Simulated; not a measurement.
**The vacancy V_C in K2PtC2 (P-3m1) at charge +3**

Wanted: the geometry of V_C at charge +3 in K2PtC2 (P-3m1), and the states that it brings. We take a cell of 40 host atoms with 1 C taken out.

Calculated with an electronic-structure code; plane-wave PAW DFT, PBEsol; relaxation and single points of a defect supercell at fixed charge in a uniform background.

### Step 1. Set-up

The cell holds 39 atoms: 16 K, 8 Pt and 15 C. Its edges and angles: a = 10.197 Å, b = 10.197 Å, c = 10.382 Å, α = 90.0°, β = 90.0°, γ = 120.0°. It derives from K2PtC2 (space group P-3m1). Nearest the centre at fractional (0.500, 0.500, 0.561): C34 at 1.27 Å, Pt38 at 1.96 Å, K17 at 2.99 Å, K37 at 2.99 Å, K7 at 2.99 Å, Pt33 at 3.23 Å, K21 at 3.45 Å, K31 at 3.45 Å. The cell carries charge +3.

Coordinates:

```xyz
39
Lattice="10.1973 0.0000 0.0000 -5.0986 8.8311 0.0000 0.0000 0.0000 10.3824" Properties=species:S:1:pos:R:3 pbc="T T T"
K     0.0000    2.9437    4.0207
K     2.5493    1.4718    1.1705
Pt    0.0000    0.0000    2.5956
C     0.0000    0.0000    4.5545
C     0.0000    0.0000    0.6367
K     0.0000    2.9437    9.2119
K     2.5493    1.4718    6.3617
Pt    0.0000    0.0000    7.7868
C     0.0000    0.0000    9.7457
C     0.0000    0.0000    5.8279
K    -2.5493    7.3592    4.0207
K     0.0000    5.8874    1.1705
Pt   -2.5493    4.4155    2.5956
C    -2.5493    4.4155    4.5545
C    -2.5493    4.4155    0.6367
K    -2.5493    7.3592    9.2119
K     0.0000    5.8874    6.3617
Pt   -2.5493    4.4155    7.7868
C    -2.5493    4.4155    9.7457
C    -2.5493    4.4155    5.8279
K     5.0986    2.9437    4.0207
K     7.6479    1.4718    1.1705
Pt    5.0986    0.0000    2.5956
C     5.0986    0.0000    4.5545
C     5.0986    0.0000    0.6367
K     5.0986    2.9437    9.2119
K     7.6479    1.4718    6.3617
Pt    5.0986    0.0000    7.7868
C     5.0986    0.0000    9.7457
C     5.0986    0.0000    5.8279
K     2.5493    7.3592    4.0207
K     5.0986    5.8874    1.1705
Pt    2.5493    4.4155    2.5956
C     2.5493    4.4155    4.5545
C     2.5493    4.4155    0.6367
K     2.5493    7.3592    9.2119
K     5.0986    5.8874    6.3617
Pt    2.5493    4.4155    7.7868
C     2.5493    4.4155    9.7457
```

Screening for the image-charge correction: ε∞ = (3.44, 3.44, 16.86), ε0 = (5.98, 5.98, 26.06), computed on the host (DFPT, PBEsol).

The cell's shortest repeat is 10.2 Å.

The run is spin-polarised, with the moment locked to 1 μB.

### Step 2. Geometry, PBEsol

Random displacements of about 0.03 Å break the site symmetry at the start, so that the relaxation can reach a distorted minimum if there is one. Forces are taken at one point at (¼, ¼, ¼). The cell holds 3 electrons fewer than the neutral one, with a uniform background that keeps it neutral on the whole. The electron count is odd, so at least one spin is unpaired; this run locks the moment at 1 μB.

File qp3_M1.relax/input.yaml:

```yaml
crystal:
  lattice:
    - [5.09862918, 3.0e-08, 0.0]
    - [-2.54931461, 4.41554238, 0.0]
    - [0.0, 0.0, 5.19119565]
  atoms:
    - { symbol: K, position: [0.33333333, 0.66666667, 0.77452173] }
    - { symbol: K, position: [0.66666667, 0.33333333, 0.22547827] }
    - { symbol: Pt, position: [0.0, 0.0, 0.5] }
    - { symbol: C, position: [0.0, 0.0, 0.87734371] }
    - { symbol: C, position: [0.0, 0.0, 0.12265629] }
  supercell: [2, 2, 2]
  defects: [{ vacancy: 39 }]
total_charge: 3
basis:
  ecutwfc: 420
  xc_grid: 2
hamiltonian:
  xc: pbesol
kpoints:
  mp_grid: { grid: [1, 1, 1], shift: [0.25, 0.25, 0.25] }
magnetization:
  spin_polarized: true
  initial_magnetization: 1
  spin_locking: { lock_magnetization: hard }
scf:
  occupations: { method: fixed }
  max_iter: 60
output:
  forces: true
  charged_corrections: { epsilon: [3.44, 3.44, 16.86], static_epsilon: [5.98, 5.98, 26.06] }
relax:
  f_tol: 0.02
  max_steps: 80
  random_displacement: { amplitude: 0.03, seed: 3964 }
checkpoint:
  write: "../qp3_M1.relax.run"
  compress: false
  write_wavefunctions: true
  write_every: 100000
```

Run with:

```sh
dft run input.yaml --threads 4 --pin off --max-ram 6594MiB --backend cpu --events-out ev --progress --plain --runs-dir out
```

Numbers of over 12 decimals in the logs are rounded to 6 here.

Log:

```text
[... repeated set-up lines and file paths are left out, and long positions are rounded to six places ...]
Engine: dft, aarch64-unknown-linux-gnu
Pseudopotentials: kind: paw
Pseudopotential: K, paw, valence charge 9, recommended cutoff 420 eV (normal), K.paw
Pseudopotential: Pt, paw, valence charge 18, recommended cutoff 420 eV (normal), Pt.paw
Pseudopotential: C, paw, valence charge 4, recommended cutoff 420 eV (normal), C.paw
Functional definition: PBEsol
  exchange = pbesol_x
  correlation = pbesol_c
Crystal: 39 atoms, lattice volume = 934.964 Å³
Basis set: ecut = 420 eV, 18287 PW (Γ), exchange–correlation on 144×144×144 points (8 copies of the dense FFT grid, shifted against one another)
Bands: 212, of which v1, the nominal top of the filled ones, is band 173 counted from 1 (172 counted from 0)
Symmetry: 1 space group operations
k-points: 1
Non-local potential: K, projectors of the file, l = 0: 3, l = 1: 2, l = 2: 2
Non-local potential: Pt, projectors of the file, l = 0: 3, l = 1: 2, l = 2: 2, l = 3: 1
Non-local potential: C, projectors of the file, l = 0: 2, l = 1: 2, l = 2: 1
PAW form: soft (Blöchl's): semilocal exchange-correlation on the pseudo side does not see the compensation charge
PAW frozen core: K, regenerated for the run's functional, and the local potential with it (the file was generated under x = pbe(κ = 0.804, μ = 0.219515), c = pbe(β = 0.066725))
PAW frozen core: Pt, regenerated for the run's functional, and the local potential with it (the file was generated under x = pbe(κ = 0.804, μ = 0.219515), c = pbe(β = 0.066725))
PAW frozen core: C, regenerated for the run's functional, and the local potential with it (the file was generated under x = pbe(κ = 0.804, μ = 0.219515), c = pbe(β = 0.066725))
PAW one-centre angular grid: K, 110 points (default); XC on 64 Gauss nodes
PAW one-centre angular grid: Pt, 590 points (default); XC on 64 Gauss nodes
PAW one-centre angular grid: C, 110 points (default); XC on 64 Gauss nodes
Initial density: superposition of atomic densities (chi_scale 0.1, normalization cell, long waves kept (reshape's long-wave potential 0.07 eV rms))
Starting moments: Σ|m| = 1 μB on 39 of 39 sites
Initial wavefunctions: pseudopotential atomic-orbital guess
Functional: x = pbesol(κ = 0.804, μ = 0.123457), c = pbesol(β = 0.046)
SCF iter   1: F=—  HF=-127072.396137 eV  |F-HF|=—  |Δ(HF+E_count)|=         —  Δρ=5.62e-2 (↑5.42e-2 ↓5.62e-2)  dr2=1.80e2  dr2_m=5.59e-2  M=1.000 μB ∫|m|=1.032 μB  β_m=0.30  ethr=3.10e-3  ⟨swp⟩=5.0  Hψ=1234  notcnv=0  defer=74
preconditioner: auto → Resta (q_TF=auto, 2.311 Å⁻¹)  ε∞=3.7  [insulator: Δε(μ)=0.018 eV  Ē_g=11.701 eV  n_scr=210 (ndim 8)  ℏωp=19.2 eV  f_vac=0.000  ε∞_Penn≈3.7]
spin=Collinear: Resta preconditioning applied to the charge; magnetization (m = ρ↑ − ρ↓) channel mixes plain (no charge-response kernel on spin).
SCF iter   2: F=—  HF=-127045.005962 eV  |F-HF|=—  |Δ(HF+E_count)|=    2.74e1  Δρ=2.20e-2 (↑2.05e-2 ↓2.20e-2)  dr2=1.79e1  dr2_m=8.71e-2  M=1.000 μB ∫|m|=1.050 μB  β_m=0.31  ethr=3.10e-3  ⟨swp⟩=3.0  Hψ=938  notcnv=0  defer=74
SCF iter   3: F=—  HF=-127042.225996 eV  |F-HF|=—  |Δ(HF+E_count)|=    2.78e0  Δρ=1.54e-2 (↑1.32e-2 ↓1.54e-2)  dr2=8.14e0  dr2_m=7.58e-2  M=1.000 μB ∫|m|=1.091 μB  β_m=0.39  ethr=3.10e-3  ⟨swp⟩=3.0  Hψ=610  notcnv=0  defer=74
SCF iter   4: F=—  HF=-127041.360991 eV  |F-HF|=—  |Δ(HF+E_count)|=   8.65e-1  Δρ=1.33e-2 (↑1.11e-2 ↓1.33e-2)  dr2=1.23e1  dr2_m=7.04e-2  M=1.000 μB ∫|m|=1.332 μB  β_m=0.42  ethr=2.36e-3  ⟨swp⟩=2.0  Hψ=428  notcnv=0  defer=74
SCF iter   5: F=—  HF=-127041.555856 eV  |F-HF|=—  |Δ(HF+E_count)|=   1.95e-1  Δρ=1.15e-2 (↑7.83e-3 ↓1.15e-2)  dr2=7.52e0  dr2_m=1.44e-1  M=1.000 μB ∫|m|=1.124 μB  β_m=0.36  ethr=2.36e-3  ⟨swp⟩=2.0  Hψ=522  notcnv=0  defer=74
SCF iter   6: F=—  HF=-127040.760828 eV  |F-HF|=—  |Δ(HF+E_count)|=   7.95e-1  Δρ=7.07e-3 (↑4.26e-3 ↓7.07e-3)  dr2=3.01e0  dr2_m=6.42e-2  M=1.000 μB ∫|m|=1.124 μB  β_m=0.37  ethr=2.18e-3  ⟨swp⟩=2.0  Hψ=406  notcnv=0  defer=74
SCF iter   7: F=—  HF=-127040.689937 eV  |F-HF|=—  |Δ(HF+E_count)|=   7.09e-2  Δρ=8.37e-3 (↑3.07e-3 ↓8.37e-3)  dr2=2.96e0  dr2_m=1.22e-1  M=1.000 μB ∫|m|=1.162 μB  β_m=0.39  ethr=8.71e-4  ⟨swp⟩=2.0  Hψ=466  notcnv=0  defer=75
SCF iter   8: F=—  HF=-127041.120025 eV  |F-HF|=—  |Δ(HF+E_count)|=   4.30e-1  Δρ=1.81e-2 (↑1.81e-2 ↓1.57e-2)  dr2=4.38e1  dr2_m=2.71e-2  M=1.000 μB ∫|m|=1.105 μB  β_m=0.41  ethr=8.58e-4  ⟨swp⟩=2.0  Hψ=370  notcnv=0  defer=74  recentre
SCF iter   9: F=—  HF=-127040.612863 eV  |F-HF|=—  |Δ(HF+E_count)|=   5.07e-1  Δρ=4.66e-3 (↑2.23e-3 ↓4.66e-3)  dr2=1.12e0  dr2_m=4.06e-2  M=1.000 μB ∫|m|=1.205 μB  β_m=0.40  ethr=8.58e-4  ⟨swp⟩=2.0  Hψ=466  notcnv=0  defer=71
SCF iter  10: F=—  HF=-127040.616483 eV  |F-HF|=—  |Δ(HF+E_count)|=   3.62e-3  Δρ=3.99e-3 (↑1.97e-3 ↓3.99e-3)  dr2=7.91e-1  dr2_m=3.35e-2  M=1.000 μB ∫|m|=1.216 μB  β_m=0.50  ethr=3.25e-4  ⟨swp⟩=1.0  Hψ=355  notcnv=0  defer=71
SCF iter  11: F=—  HF=-127040.633162 eV  |F-HF|=—  |Δ(HF+E_count)|=   1.67e-2  Δρ=5.01e-3 (↑1.62e-3 ↓5.01e-3)  dr2=1.07e0  dr2_m=4.97e-2  M=1.000 μB ∫|m|=1.468 μB  β_m=0.39  ethr=2.29e-4  ⟨swp⟩=1.0  Hψ=355  notcnv=0  defer=72
SCF iter  12: F=—  HF=-127040.636588 eV  |F-HF|=—  |Δ(HF+E_count)|=   3.43e-3  Δρ=3.46e-3 (↑1.87e-3 ↓3.46e-3)  dr2=5.46e-1  dr2_m=2.82e-2  M=1.000 μB ∫|m|=1.303 μB  β_m=0.31  ethr=2.29e-4  ⟨swp⟩=1.0  Hψ=407  notcnv=0  defer=71
SCF iter  13: F=—  HF=-127040.629881 eV  |F-HF|=—  |Δ(HF+E_count)|=   6.71e-3  Δρ=1.87e-3 (↑1.58e-3 ↓1.87e-3)  dr2=2.17e-1  dr2_m=1.08e-2  M=1.000 μB ∫|m|=1.455 μB  β_m=0.41  ethr=1.58e-4  ⟨swp⟩=1.0  Hψ=410  notcnv=0  defer=69
SCF iter  14: F=—  HF=-127040.643157 eV  |F-HF|=—  |Δ(HF+E_count)|=   1.33e-2  Δρ=4.94e-3 (↑8.63e-4 ↓4.94e-3)  dr2=7.39e-1  dr2_m=6.44e-2  M=1.000 μB ∫|m|=2.621 μB  β_m=0.13  ethr=6.28e-5  ⟨swp⟩=1.5  Hψ=426  notcnv=0  defer=73  recentre
SCF iter  15: F=—  HF=-127040.639175 eV  |F-HF|=—  |Δ(HF+E_count)|=   3.98e-3  Δρ=2.56e-3 (↑1.07e-3 ↓2.56e-3)  dr2=1.07e-1  dr2_m=2.31e-2  M=1.000 μB ∫|m|=2.053 μB  β_m=0.34  ethr=6.28e-5  ⟨swp⟩=1.5  Hψ=356  notcnv=0  defer=72
SCF iter  16: F=—  HF=-127040.678337 eV  |F-HF|=—  |Δ(HF+E_count)|=   3.92e-2  Δρ=6.45e-3 (↑8.20e-4 ↓6.45e-3)  dr2=1.33e0  dr2_m=9.06e-2  M=1.000 μB ∫|m|=2.303 μB  β_m=0.33  ethr=3.09e-5  ⟨swp⟩=2.5  Hψ=500  notcnv=0  defer=75  recentre
SCF iter  17: F=—  HF=-127040.678935 eV  |F-HF|=—  |Δ(HF+E_count)|=   5.98e-4  Δρ=6.72e-3 (↑4.20e-4 ↓6.72e-3)  dr2=1.56e0  dr2_m=1.03e-1  M=1.000 μB ∫|m|=3.616 μB  β_m=0.22  ethr=3.09e-5  ⟨swp⟩=2.0  Hψ=536  notcnv=0  defer=75
[...]
NSCF: frozen V_eff on 1 k-points
the band table was solved once a step of the walk had ended and its energy, with any forces and stress, was formed, with the checks that follow a solve (1925 applications of the Hamiltonian). They found nothing against the state; [...]
SCF converged after 16 iterations
Stability checked in part: among states of this total moment the steps that led to this state did not find it unstable. No probe was made; neither looks for a lower state of another moment (fixed_total_moment; see scf.lower_state_search)
Magnetization: 1.0000 μB (173.0000 up, 172.0000 down)
Absolute magnetization: 1.3091 μB (∫|ρ↑−ρ↓|, with the PAW one-centre terms)
Spin contamination: 0.0309 ħ² per cell (⟨S²⟩ above its minimum at these occupations)
Per-site moments (μB) at R_I (Å): [(-0.000282132, 1.208312), (1.689815953426232e-5, 1.210446), (0.080630, 0.806498), [... 36 left out ...]
Free energy (F): -127041.360956 eV
Harris-Foulkes:  -127041.360956 eV  (|F-HF|=1.03e-9)
Internal energy: -127041.360956 eV  (E = F + TS)
E sigma→0 (E₀):  -127041.360956 eV
Fermi energy:    5.314647 (↑ 5.264734, ↓ 5.314647) eV
--- Per-component energies (eV) ---
  E_band       = -4953.909330
  E_kinetic    = 10440.071670
  E_local      = -36309.494208  (includes V_loc(G=0)·N_el)
  E_nonlocal   = 2251.128843
  E_hartree    = 13720.807917
  E_xc         = -4893.432024
  E_vxc        = -5873.276139  (∫ρ·V_xc dr)
  E_paw        = -88145.949436  (= ΣΔE_a)
  E_vpaw       = -2903.957762  (= ΣTr[D̂ρ^β])
  E_aug_tail   = 0.001635  (compensation charges beyond the density's cutoff)
  E_ewald      = -24108.833872
  E_core_change = 4.338520  (= ΣΔE_core)
  E_smearing   = -0.000000  (= −TS)
  E_closure    = -0.000000  (closes the sum)
  E_deformation_potential = 37.542741  (in the stress; not in F)
  Σ components = -127041.360956   (vs F -127041.360956, Δ=0.00e0)
--- Forces (eV/Å), atoms counted from 1 ---
  atom   1  K     -0.00032552    -0.00086478     0.00021405
  atom   2  K     -0.00059830     0.00088721    -0.00109153
  atom   3  Pt     0.00170991     0.00046056     0.00471154
  atom   4  C     -0.00340760    -0.00076242    -0.00525159
  atom   5  C     -0.00230958    -0.00265520    -0.00591666
  atom   6  K      0.00160776     0.00101225    -0.00088666
  atom   7  K     -0.00111849     0.00080075     0.00064664
  atom   8  Pt    -0.00030182    -0.00021866    -0.00593358
  atom   9  C      0.00189902     0.00226306     0.00622411
  atom  10  C      0.00344229     0.00091058     0.00570183
  atom  11  K      0.00037131    -0.00009916     0.00024391
  atom  12  K      0.00093302    -0.00029069    -0.00115095
  atom  13  Pt    -0.00164367     0.00134411    -0.00129981
  atom  14  C      0.00238854     0.00000618    -0.00056683
  atom  15  C      0.00136026    -0.00061915    -0.00132409
  atom  16  K      0.00066975    -0.00043191     0.00188425
  atom  17  K      0.00094888    -0.00124470     0.00068542
  atom  18  Pt     0.00062214     0.00034150     0.00072442
  atom  19  C     -0.00183083     0.00089841     0.00139075
  atom  20  C     -0.00215623    -0.00063957    -0.00149461
  atom  21  K     -0.00007304     0.00034340     0.00049332
  atom  22  K     -0.00061729     0.00038881    -0.00022975
  atom  23  Pt    -0.00022643    -0.00136882     0.00173078
  atom  24  C     -0.00225649     0.00289870    -0.00356912
  atom  25  C      0.00118060     0.00168804    -0.00112808
  atom  26  K     -0.00223062     0.00112791    -0.00047548
  atom  27  K     -0.00034395     0.00026083    -0.00093544
  atom  28  Pt    -0.00033069     0.00114301    -0.00272643
  atom  29  C     -0.00046400    -0.00243767     0.00081159
  atom  30  C      0.00216532    -0.00292444     0.00201621
  atom  31  K      0.00022952     0.00053429    -0.00035582
  atom  32  K     -0.00020415    -0.00049738    -0.00061945
  atom  33  Pt     0.00091814    -0.00137181     0.00004686
  atom  34  C      0.00069343     0.00183948     0.00121152
  atom  35  C     -0.00072598     0.00127662     0.00371210
  atom  36  K      0.00025120    -0.00233620    -0.00060493
  atom  37  K     -0.00050283    -0.00014110     0.00026933
  atom  38  Pt     0.00033544    -0.00149495    -0.01458331
  atom  39  C     -0.00005923    -0.00002741     0.01741830
  max |Σ_I F_I| component: 7.17e-6 eV/Å
--- Charged-cell corrections in eV (Makov–Payne, q = +3.000 e, ε = [5.980, 5.980, 26.060]) ---
  F (periodic)     = -127041.360956  (uncorrected; the corrections below are reported, never added to it)
  E_corr1          = +1.651014  (monopole, q²α_M/2ε̄L, of the cell on which ε is isotropic)
  F Makov-Payne    = -127039.709943  (F + E_corr1; no measured alignment; for a localised charge, not one spread in a band: unchecked)
  no potential alignment in this run, which stands beside a crystal: run the host's input off dft write-host-input, and read the two finished runs by dft place-levels (neither reads a slab, a wire or a sheet, whose cell leaves a vacuum)
--- Band table (eV) ---
  k-point 0 ↑: bands = ["-93.6634", "-92.3479", "-91.6486", "-91.6469", [... 204 left out ...] "11.2388", "11.2929", "11.3231", "11.3808"]
  k-point 0 ↓: bands = ["-93.6701", "-92.3482", "-91.5892", "-91.5866", [... 204 left out ...] "11.2562", "11.3098", "11.3404", "11.3925"]
--- Relaxed structure (8 steps of the walk, 8 accepted, 0 SCFs on fresh bases) ---
  F+E_penalty+E_count = -127041.36095631 eV   max|allowed force component| = 1.742e-2 eV/Å
  atoms:
    - { symbol: K, position: [0.151564, 0.324945, 0.386856] }
    - { symbol: K, position: [0.327345, 0.154428, 0.108906] }
    - { symbol: Pt, position: [-0.000335, -0.000625, 0.249848] }
    - { symbol: C, position: [0.000428, -0.000937, 0.438159] }
    - { symbol: C, position: [-0.000347, 0.000470, 0.061493] }
    - { symbol: K, position: [0.156229, 0.328901, 0.891930] }
    - { symbol: K, position: [0.331310, 0.160626, 0.613198] }
    - { symbol: Pt, position: [0.001180, 0.000677, 0.749819] }
    - { symbol: C, position: [0.000993, 0.000154, 0.938147] }
    - { symbol: C, position: [0.000524, 0.000435, 0.561544] }
    - { symbol: K, position: [0.167000, 0.833211, 0.385286] }
    - { symbol: K, position: [0.327206, 0.673088, 0.108631] }
    - { symbol: Pt, position: [0.001770, 0.500202, 0.249577] }
    - { symbol: C, position: [0.001251, 0.501491, 0.437682] }
    - { symbol: C, position: [-1.970119085481503e-5, 0.499092, 0.061034] }
    - { symbol: K, position: [0.166699, 0.832927, 0.880267] }
    - { symbol: K, position: [0.328939, 0.668438, 0.612983] }
    - { symbol: Pt, position: [-0.001322, 0.500303, 0.749178] }
    - { symbol: C, position: [-0.000202, 0.500689, 0.937724] }
    - { symbol: C, position: [-0.000736, 0.500173, 0.561198] }
    - { symbol: K, position: [0.675571, 0.326857, 0.387078] }
    - { symbol: K, position: [0.833438, 0.167035, 0.115796] }
    - { symbol: Pt, position: [0.500083, 0.001323, 0.249540] }
    - { symbol: C, position: [0.498754, -0.000325, 0.437676] }
    - { symbol: C, position: [0.501005, 0.000815, 0.061021] }
    - { symbol: K, position: [0.671552, 0.327607, 0.892642] }
    - { symbol: K, position: [0.833149, 0.166671, 0.620576] }
    - { symbol: Pt, position: [0.499354, -0.001527, 0.749195] }
    - { symbol: C, position: [0.499215, -0.000900, 0.937724] }
    - { symbol: C, position: [0.499705, -0.000798, 0.561179] }
    - { symbol: K, position: [0.673290, 0.848342, 0.386153] }
    - { symbol: K, position: [0.846278, 0.672855, 0.109555] }
    - { symbol: Pt, position: [0.499647, 0.499592, 0.256954] }
    - { symbol: C, position: [0.499662, 0.499398, 0.430109] }
    - { symbol: C, position: [0.500364, 0.500195, 0.059517] }
    - { symbol: K, position: [0.672113, 0.843814, 0.891969] }
    - { symbol: K, position: [0.839534, 0.670995, 0.613416] }
    - { symbol: Pt, position: [0.500182, 0.500177, 0.757018] }
    - { symbol: C, position: [0.500447, 0.500316, 0.935429] }
```

Wall time 5.1 min (4 threads of Arm Neoverse V1, shared host); peak memory 2.3 GiB; 20 min of CPU time.

Relaxation path:

```
step  energy less that of the first step (eV)  largest force component (eV/Å)
   1                                   0.0000                          4.0240
   2                                  -0.5659                          1.6730
   3                                  -0.6712                          1.0013
   4                                  -0.6847                          0.4081
   5                                  -0.6971                          0.0456
   6                                  -0.6977                          0.0254
   7                                  -0.6980                          0.0211
   8                                  -0.6982                          0.0174
```

The atoms that moved most (Å, from the sites as typed, ahead of the random displacement):

```csv
atom,dx,dy,dz,length
K21,0.123,-0.057,-0.001,0.136
K1,-0.112,-0.074,-0.003,0.134
K31,-0.010,0.132,-0.011,0.133
K12,-0.096,0.056,-0.042,0.119
K32,0.100,0.054,-0.032,0.118
K2,0.001,-0.108,-0.039,0.115
K26,0.078,-0.051,0.057,0.109
K6,-0.084,-0.039,0.049,0.105
```

The relaxed structure:

```xyz
39
Lattice="10.1973 0.0000 0.0000 -5.0986 8.8311 0.0000 0.0000 0.0000 10.3824" Properties=species:S:1:pos:R:3 pbc="T T T"
K    -0.1112    2.8696    4.0165
K     2.5506    1.3638    1.1307
Pt   -0.0002   -0.0055    2.5940
C     0.0091   -0.0083    4.5491
C    -0.0059    0.0042    0.6384
K    -0.0838    2.9046    9.2604
K     2.5595    1.4185    6.3665
Pt    0.0086    0.0060    7.7849
C     0.0093    0.0014    9.7402
C     0.0031    0.0038    5.8302
K    -2.5453    7.3582    4.0002
K    -0.0952    5.9441    1.1278
Pt   -2.5323    4.4173    2.5912
C    -2.5442    4.4287    4.5442
C    -2.5449    4.4075    0.6337
K    -2.5469    7.3556    9.1393
K    -0.0538    5.9030    6.3642
Pt   -2.5643    4.4182    7.7783
C    -2.5549    4.4216    9.7358
C    -2.5577    4.4171    5.8266
K     5.2225    2.8865    4.0188
K     7.6471    1.4751    1.2022
Pt    5.0927    0.0117    2.5908
C     5.0876   -0.0029    4.5441
C     5.1047    0.0072    0.6335
K     5.1776    2.8931    9.2678
K     7.6460    1.4719    6.4431
Pt    5.0998   -0.0135    7.7784
C     5.0952   -0.0080    9.7358
C     5.0997   -0.0070    5.8264
K     2.5403    7.4918    4.0092
K     5.1991    5.9420    1.1374
Pt    2.5478    4.4119    2.6678
C     2.5489    4.4102    4.4656
C     2.5520    4.4173    0.6179
K     2.5514    7.4518    9.2608
K     5.1398    5.9256    6.3687
Pt    2.5503    4.4171    7.8597
C     2.5523    4.4183    9.7120
```

The largest force component ends at 0.0174 eV/Å, within the tolerance of 0.02 eV/Å. The energy fell by 0.70 eV, counted from the randomly displaced start.

The atoms nearest to the centre after the run:

```
atom  distance (Å)
 C34         1.362
Pt38         2.032
  K7         3.045
 K17         3.046
 K37         3.047
Pt33         3.160
  K1         3.571
 K21         3.572
 K31         3.574
```

(Continued in part 2 of 2.)

[Logs are printed without paths, hosts, clocks, repeated set-up lines and the standing remarks that a program may print on its own settings, such as how far it seeks lower states.]

[Hosts, paths, dates, database ids (printed as entryN), source tags and the programs' standing remarks are cut or masked in the printed files.]

[A defect's name tells the site on which it was built; relaxed atoms can leave that site.]

[For some hosts the program warned that the k-mesh of the response run may be too coarse for force constants and the static dielectric constant; such warnings are not shown here.]
